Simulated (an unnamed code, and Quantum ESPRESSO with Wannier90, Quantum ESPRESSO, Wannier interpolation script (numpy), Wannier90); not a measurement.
**Do two codes agree on the Hall response of ZrAu2?**

The same cell of ZrAu2 goes through two programs. Which numbers are robust?

Method: PBEsol, plane waves, spinors with spin–orbit coupling; Wannier interpolation, in the unnamed code, and Quantum ESPRESSO with Wannier90.

## Step 1: Starting point

The structure is tetragonal, space group I4/mmm (No. 139). The conventional cell has a = 3.570 Å, b = 3.570 Å, c = 8.831 Å, α = 90.00°, β = 90.00°, γ = 90.00°. Zr has 10 Au at 2.93 Å nearest. Nearest to Au lie 5 Au at 2.91 to 2.97 Å and 5 Zr at 2.93 Å. Farther neighbours are not listed.

The cell is taken from the Materials Project. The cell comes from a database of computed structures and need not be a phase that has been made.

## Step 2: Self-consistent run, the unnamed code

Without spin–orbit coupling the spin Hall conductivity of a non-magnetic crystal vanishes, so the run uses two-component states. It also sets the energy scale for the windows of the Wannier step. A path through the zone is solved too, as a test for the model.

input.yaml reads:

```yaml
crystal:
  lattice:
    - [-1.78522135, 1.78522135, 4.41547012]
    - [1.78522135, -1.78522135, 4.41547012]
    - [1.78522135, 1.78522135, -4.41547012]
  atoms:
    - { symbol: Zr, position: [0.0, 0.0, 0.0] }
    - { symbol: Au, position: [0.66831812, 0.66831812, 0.0] }
    - { symbol: Au, position: [0.33168188, 0.33168188, 0.0] }
kpoints:
  mp_grid: { grid: [8, 8, 8] }
  band_path:
    path:
      - [0.0, 0.0, 0.0]
      - [0.0, 0.0, 0.5]
      - [0.25, 0.25, 0.25]
      - [0.0, 0.5, 0.0]
      - [0.0, 0.0, 0.0]
      - [0.5, 0.5, -0.5]
    npoints: 15
scf:
  occupations: { method: fermi_dirac, width: 0.05 }
  n_extra_bands: 30
  max_iter: 120
hamiltonian:
  xc: pbesol
magnetization:
  noncollinear: true
  spin_orbit: true
output:
  write_bands: true
  eigenvalues: true
checkpoint:
  write: ck
```

Command:

```
$ dft run input.yaml --threads 4 --pin off --max-ram 9216MiB --backend cpu --events-out ev --progress --plain --runs-dir out
```

Numbers of over 12 decimals in the logs are rounded to 6 here.

Output:

```text
[...]
k-point 0: bands = [... 46 lower, 16.7792, 16.7792, 18.8659, 18.8659, 18.9197, 18.9197, 19.2989, 19.2989, ... 26 higher]
  k-point 1: bands = [... 46 lower, 17.0551, 17.0551, 18.6337, 18.6337, 18.8990, 18.8990, 18.9977, 18.9977, ... 26 higher]
  k-point 2: bands = [... 46 lower, 17.3580, 17.3580, 18.2569, 18.2569, 18.6951, 18.6951, 19.5282, 19.5282, ... 26 higher]
  k-point 58: bands = [... 46 lower, 15.6529, 15.6529, 18.7006, 18.7006, 20.6961, 20.6961, 20.8997, 20.8997, ... 26 higher]
[key lines of the parts left out:]
SCF converged after 10 iterations
Magnetization: |M| = 0.0000 μB,  M = (+0.0000, +0.0000, +0.0000) μB
Free energy (F): -30219.166570 eV
Fermi energy:    18.842666 eV
```

The job ended after 34 s (4 threads of Arm Neoverse V1, shared host; peak memory 0.84 GiB).

Numbers from this step:

| Item | Value |
| --- | --- |
| Fermi energy | 18.84 eV |

The run, held to time reversal, converged; its Fermi energy lies at 18.84 eV on this program's zero.

## Step 3: Wannier functions

Hall sums need up to millions of k-points, far too many to solve directly. Wannier functions carry the Hamiltonian from a coarse mesh to any point. States in the frozen window are kept exactly on the mesh, and the wide outer window gives the s and p orbitals states to project on.

Trial orbitals: Zr 5s, Zr 5p, Zr 4d, Au 6s, Au 6p and Au 5d (54 spinor functions). The windows are counted from the Fermi energy of the run before: outer to 35.2 eV above it, frozen to 3.0 eV.

input.yaml, the sections that differ from step 2:

```yaml
kpoints:
  mp_grid: { grid: [8, 8, 8] }
checkpoint:
  read: ck
output:
  wannier:
    kmesh: [5, 5, 5]
    projections:
      - { species: Zr, l: s, shell: 5 }
      - { species: Zr, l: p, shell: 5 }
      - { species: Zr, l: d, shell: 4 }
      - { species: Au, l: s, shell: 6 }
      - { species: Au, l: p, shell: 6 }
      - { species: Au, l: d, shell: 5 }
    seedname: w
    disentanglement:
      window: [9.41, 54.08]
      frozen_window: [9.41, 21.84]
      conv_tol: 1.0e-07
      mix: 1.0
    minimise: true
    conv_tol: 1.0e-05
    max_iter: 1500
    write_tb: true
# crystal, scf, hamiltonian, magnetization: as in step 2
```

Output:

```text
[...]
Zr: the file doesn't list 5p, so it is added from the neutral free atom; the dataset's partial waves leave at most 3.6e-4 of an orbital's norm unspanned inside its sphere
Au: the file doesn't list 6p, so it is added from the neutral free atom; the dataset's partial waves leave at most 1.8e-2 of an orbital's norm unspanned inside its sphere
[...]
WARN: <dir> 5920 periodic images of 5610 elements of H(R) lie 4.88e-4 to 1.95e-3 Å beyond their element's nearest image, near the 9.77e-4 Å window within which an element is shared among its images; whether they share it moves the interpolated H(k) by 2.1e-2 eV (Frobenius norm, root mean square over the Brillouin zone); at the model's own mesh points H(k) does not change
[key lines of the parts left out:]
SCF converged after 3 iterations
Magnetization: |M| = 0.0000 μB,  M = (+0.0000, +0.0000, +0.0000) μB
Free energy (F): -30219.166570 eV
Fermi energy:    18.842637 eV
```

Wall time 2.5 min (4 threads); peak memory 2.2 GiB.

Read from the output:

```yaml
gauge_invariant_spread: 49.75 Å²
total_spread: 60.64 Å²
line_searches_of_the_spread: 57
subspace_iterations: 184
mean_miss_of_frozen_states_between_mesh_points: 0.002096 eV
```

## Step 4: Interpolation on dense meshes

The spin Berry curvature peaks sharply where spin–orbit coupling splits states near the Fermi energy, so the sum is repeated on finer meshes, and a temperature smooths the occupation step.

A script picks the subspace from the projections, lowers the spread by a short descent, and takes spin and orbital operators from the orthonormalised projections. Pairs of states closer than 0.02 eV are damped in the spin and orbital sums (the key broadening serves the optics alone). Meshes are rounded to multiples of the Wannier mesh, and the results are averaged over the point group, which imposes its zeros and equalities. The tops of the windows are set anew from the energies on the Wannier mesh. 

berry.in reads:

```
seed = w
model = projections
fermi_energy = 18.84267
temperature = 300
threads = 4
electrons = 26
meshes = 15 15 15  35 35 35  50 50 50
reduce_mesh = true
outer_window = 9.41 53.75
frozen_window = 9.41 21.84
subspace_iterations = 15
spread_steps = 150
start = atomic
broadening = 0.1
bands_file = bands.tsv
path = 0 0 0  0 -0 0.5  0.25 0.25 0.25  -0 0.5 0  0 0 0  0.5 0.5 -0.5
check_window = 1.5
```

Command:

```
$ python berry.py berry.in
```

Output:

```text
Wannier interpolation of Berry-phase quantities

 bands 130, functions 54, k-points 125 (5 5 5), neighbours 10
 states in the outer window: 98 to 104; frozen: 32 to 36
 subspace: Omega_I = 50.1299 A^2 after 15 iterations; least singular value of the projections 6.35e-02; spread descent 150 steps; share on the trial orbitals 0.9880
 total spread 63.6810 A^2
   n      centre (A)                     spread (A^2)
   1   -0.9186    0.0068    0.0067     1.3880
   2    0.0054    0.8992    0.0025     1.3909
   3   -0.0114    0.0029   -0.7900     1.5979
   4    0.0029    0.0069   -0.7842     1.6008
   5    0.9247    0.0114   -0.0134     1.3958
   6    0.9281   -0.0014   -0.0009     1.3912
[...]
sums are averaged over 32 operations of the point group (16 with time reversal)
 Fermi level of the model for 26 electrons at 300 K: 18.8343 eV (-8 meV from the typed one)

 bands on the path within 1.5 eV of the Fermi level: miss against the run's own, r.m.s. 9.3 meV, largest 41 meV (830 levels)
 model ready after 134 s

 anomalous Hall conductivity at the Fermi level (S/cm)
   mesh            T = 0: yz          zx          xy    |  T: yz          zx          xy       seconds   points summed
   15   15   15          0.0         0.0         0.0  |         0.0         0.0         0.0       7.8      3375
   35   35   35          0.0         0.0         0.0  |         0.0         0.0         0.0      11.3      5000
   50   50   50          0.0         0.0         0.0  |         0.0         0.0         0.0      28.5     12750
 mesh 15 15 15: spin Hall z:xy x:yz y:zx      96.6      13.5      34.0; orbital     612.4    3855.9    2895.7; Nernst   0.000   0.000   0.000
 mesh 35 35 35: spin Hall z:xy x:yz y:zx      84.0      64.8      83.3; orbital     620.4    3851.9    2876.8; Nernst   0.000   0.000   0.000
 mesh 50 50 50: spin Hall z:xy x:yz y:zx      87.0      53.9      73.6; orbital     622.3    3850.2    2879.4; Nernst   0.000   0.000   0.000
 largest part removed by the averaging on the shifted mesh 15 15 15 (noise of model and mesh): ahc 2, shc 23, ohc 15

 at the Fermi level, T = 300 K: states below 26.000, density of states 1.822 /eV a cell
[...]
plasma energies xx yy zz (eV):    2.559    2.559    2.118
[...]
spin Hall conductivity ((hbar/e) S/cm); rows current, columns field
   x         0.0        0.0        0.0
             0.0        0.0       53.9
             0.0      -73.6        0.0
   y         0.0        0.0      -53.9
             0.0        0.0        0.0
            73.6        0.0        0.0
   z         0.0       87.0        0.0
           -87.0        0.0        0.0
             0.0        0.0        0.0
 orbital (atom-centred) Hall conductivity ((hbar/e) S/cm); rows current, columns field
   x         0.0        0.0        0.0
             0.0        0.0     3850.2
             0.0    -2879.4        0.0
   y         0.0        0.0    -3850.2
             0.0        0.0        0.0
          2879.4        0.0        0.0
   z         0.0      622.3        0.0
          -622.3        0.0        0.0
             0.0        0.0        0.0
[...]
done after 181 s
```

It took 3 min on 4 threads; peak memory 1.6 GiB; 5.6 min of CPU time.

The model follows the run's bands within 1.5 eV of the Fermi energy to 9.3 meV r.m.s. and 41 meV at worst, inside the 50 and 400 meV that were set as limits.

On the meshes from coarse to fine the spin Hall component z:xy at 300 K reads 97, 84 and 87 (hbar/e) S/cm. The last step changes it by about 3 %.

T = 300 K, mesh [50, 50, 50]. Table of spin Hall conductivity by shift of the Fermi energy, zero at the neutral filling; values in (hbar/e) S/cm:

```tsv
shift of the Fermi energy (eV)	z:xy	x:yz	y:zx
-1.50	124	549	541
-1.35	103	621	622
-1.20	98.5	385	382
-1.05	92.2	234	230
-0.95	87.4	188	184
-0.80	82.4	142	140
-0.65	81.2	106	105
-0.50	82.2	79.7	81.1
-0.35	122	60.5	65.1
-0.20	203	99.8	101
-0.05	42.5	107	117
0.00	87	53.9	73.6
0.05	137	8.4	25.8
0.20	180	-23.1	-29.2
0.35	193	23.5	-19.1
0.50	155	82.3	19.1
0.65	146	171	106
0.80	262	132	73.9
0.95	429	46.9	11.7
1.05	1043	182	93.2
1.20	1374	367	284
1.35	758	356	278
1.50	29.4	257	184
```

## Step 5: SCF on spinors, Quantum ESPRESSO

The second program starts from the same cell.

scf.in reads:

```
&control
  calculation = 'scf', prefix = 'w', outdir = './tmp', pseudo_dir = './pseudo'
/
&system
  ibrav = 0, nat = 3, ntyp = 2
  ecutwfc = 65
  occupations = 'smearing', smearing = 'fd', degauss = 0.003675
  nbnd = 81
  noncolin = .true., lspinorb = .true.
/
&electrons
  conv_thr = 1e-09, mixing_beta = 0.4, mixing_mode = 'plain', electron_maxstep = 100
/
CELL_PARAMETERS angstrom
 -1.78522135 1.78522135 4.41547012
 1.78522135 -1.78522135 4.41547012
 1.78522135 1.78522135 -4.41547012
ATOMIC_SPECIES
 Zr 1.0 Zr.upf
 Au 1.0 Au.upf
ATOMIC_POSITIONS crystal
 Zr 0.00000000 0.00000000 0.00000000
 Au 0.66831812 0.66831812 0.00000000
 Au 0.33168188 0.33168188 0.00000000
K_POINTS automatic
 8 8 8 0 0 0
```

Command:

```
$ OMP_NUM_THREADS=1 mpirun -n 4 pw.x -nk 4 -in scf.in > scf.out
```

Output:

```text
[excerpt: banner, timings and solver notes left out]
Program PWSCF v.7.5 starts
     bravais-lattice index     =            0
     lattice parameter (alat)  =       9.6117  a.u.
     unit-cell volume          =     379.8549 (a.u.)^3
     number of atoms/cell      =            3
     number of atomic types    =            2
     number of electrons       =        50.00
     number of Kohn-Sham states=           81
[...]
Called by electrons:
     Called by c_bands:
     Called by *egterg:
     Called by h_psi:
     General routines
     Parallel routines
=------------------------------------------------------------------------------=
   JOB DONE.
=------------------------------------------------------------------------------=
=------------------------------------------------------------------------------=
   JOB DONE.
=------------------------------------------------------------------------------=
[key lines of the parts left out:]
!    total energy              =    -691.97158874 Ry
the Fermi energy is    18.9224 ev
convergence has been achieved in  10 iterations
```

This step gave:

```
Fermi energy : 18.92 eV
```

The run, held to time reversal, converged; its Fermi energy lies at 18.92 eV on this program's zero.

## Step 6: States on the Wannier mesh

This interface needs every point of a uniform mesh, without symmetry, and many empty states for the outer window.

nscf.in reads:

```
&control
  calculation = 'nscf', prefix = 'w', outdir = './tmp', pseudo_dir = './pseudo', verbosity = 'low'
/
&system
  ibrav = 0, nat = 3, ntyp = 2
  ecutwfc = 65
  occupations = 'smearing', smearing = 'fd', degauss = 0.003675
  nbnd = 134
  noncolin = .true., lspinorb = .true.
  nosym = .true., noinv = .true.
/
&electrons
  conv_thr = 1e-09, mixing_beta = 0.4, mixing_mode = 'plain', electron_maxstep = 100, diago_full_acc = .true.
/
CELL_PARAMETERS angstrom
 -1.78522135 1.78522135 4.41547012
 1.78522135 -1.78522135 4.41547012
 1.78522135 1.78522135 -4.41547012
ATOMIC_SPECIES
 Zr 1.0 Zr.upf
 Au 1.0 Au.upf
ATOMIC_POSITIONS crystal
 Zr 0.00000000 0.00000000 0.00000000
 Au 0.66831812 0.66831812 0.00000000
 Au 0.33168188 0.33168188 0.00000000
K_POINTS crystal
125
 0.0000000000 0.0000000000 0.0000000000 0.00800000
 0.0000000000 0.0000000000 0.2000000000 0.00800000
 0.0000000000 0.0000000000 0.4000000000 0.00800000
 ... (the rest of the uniform mesh)
```

Command:

```
$ OMP_NUM_THREADS=1 mpirun -n 4 pw.x -nk 4 -in nscf.in > nscf.out
```

Output:

```text
[excerpt: banner, timings and solver notes left out]
[banner, memory and clock lines left out]
     bravais-lattice index     =            0
     lattice parameter (alat)  =       9.6117  a.u.
     unit-cell volume          =     379.8549 (a.u.)^3
     number of atoms/cell      =            3
     number of atomic types    =            2
     number of electrons       =        50.00
     number of Kohn-Sham states=          134
     kinetic-energy cutoff     =      65.0000  Ry
     charge density cutoff     =     260.0000  Ry
[...]
Dense  grid:    26915 G-vectors     FFT dimensions: (  50,  50,  50)
     The potential is recalculated from file :
     ./tmp/w.save/charge-density
     Starting wfcs are   60 randomized atomic wfcs +   74 random wfcs
     Band Structure Calculation
     End of band structure calculation
     Number of k-points >= 100: set verbosity='high' to print the bands.
     the Fermi energy is    18.9079 ev
     (compare with:    18.9224 eV, computed in scf)
     XML data file, pseudopotentials, collected wavefunctions
```

## Step 7: Overlaps, projections and spin matrices

Overlaps between neighbouring points give spreads and the position operator; the spin matrices serve the spin current.

pw2wan.in reads:

```
&inputpp
  outdir = './tmp', prefix = 'w', seedname = 'w'
  write_mmn = .true., write_amn = .true., write_spn = .true., spn_formatted = .true.
/
```

Command:

```
$ OMP_NUM_THREADS=1 mpirun -n 4 pw2wannier90.x -in pw2wan.in > pw2wannier90.out
```

Output:

```text
[excerpt: banner, timings and solver notes left out]
[banner, memory and clock lines left out]
     Reading nscf_save data
     ./tmp/w.save/
     IMPORTANT: XC functional enforced from input :
     Exchange-correlation= PBESOL
                           (   1   4  10   8   0   0   0)
     Any further DFT definition will be discarded
     Please, verify this is what you really want
     Reading collected, re-writing distributed wavefunctions
      Spin CASE ( non-collinear )
  Wannier mode is: standalone
  -----------------
  *** Reading nnkp
  -----------------
[...]
0.000000    0.000000    0.000000  1  1  1    1.000000
[... cut ...]
  *** Compute  A projections
  Number of local k points =      125
  AMN calculated
  ---------------
  *** Compute  M
  ---------------
  Number of local k points =      125
  MMN calculated
  ------------------
  *** Compute  Spin
  ------------------
  Number of local k points =      125
  SPIN calculated
  *** Orbital terms are not computed
  *** SHC terms are not computed
  ----------------
  *** Write bands
  ----------------
  *** Plot info is not printed
  *** Parity info is not printed
  ------------
  *** Stop pp
  ------------
     Internal routines:
     Internal routines:
```

(Continued in part 2 of 2.)

[Logs and program files are shortened in this print: banners, set-up blocks, solver, clock and traceback lines can be left out without a mark of their own.]

[Logs are printed without paths, hosts, clocks, repeated set-up lines and the standing remarks that a program may print on its own settings, such as how far it seeks lower states.]

[Hosts, paths, dates, database ids (printed as entryN), source tags and the programs' standing remarks are cut or masked in the printed files.]

[Where a cell is said to come from a database of computed structures, the database is the Materials Project.]

[Lattice constants of own cells that a recipe calls measured were typed without a cited source.]
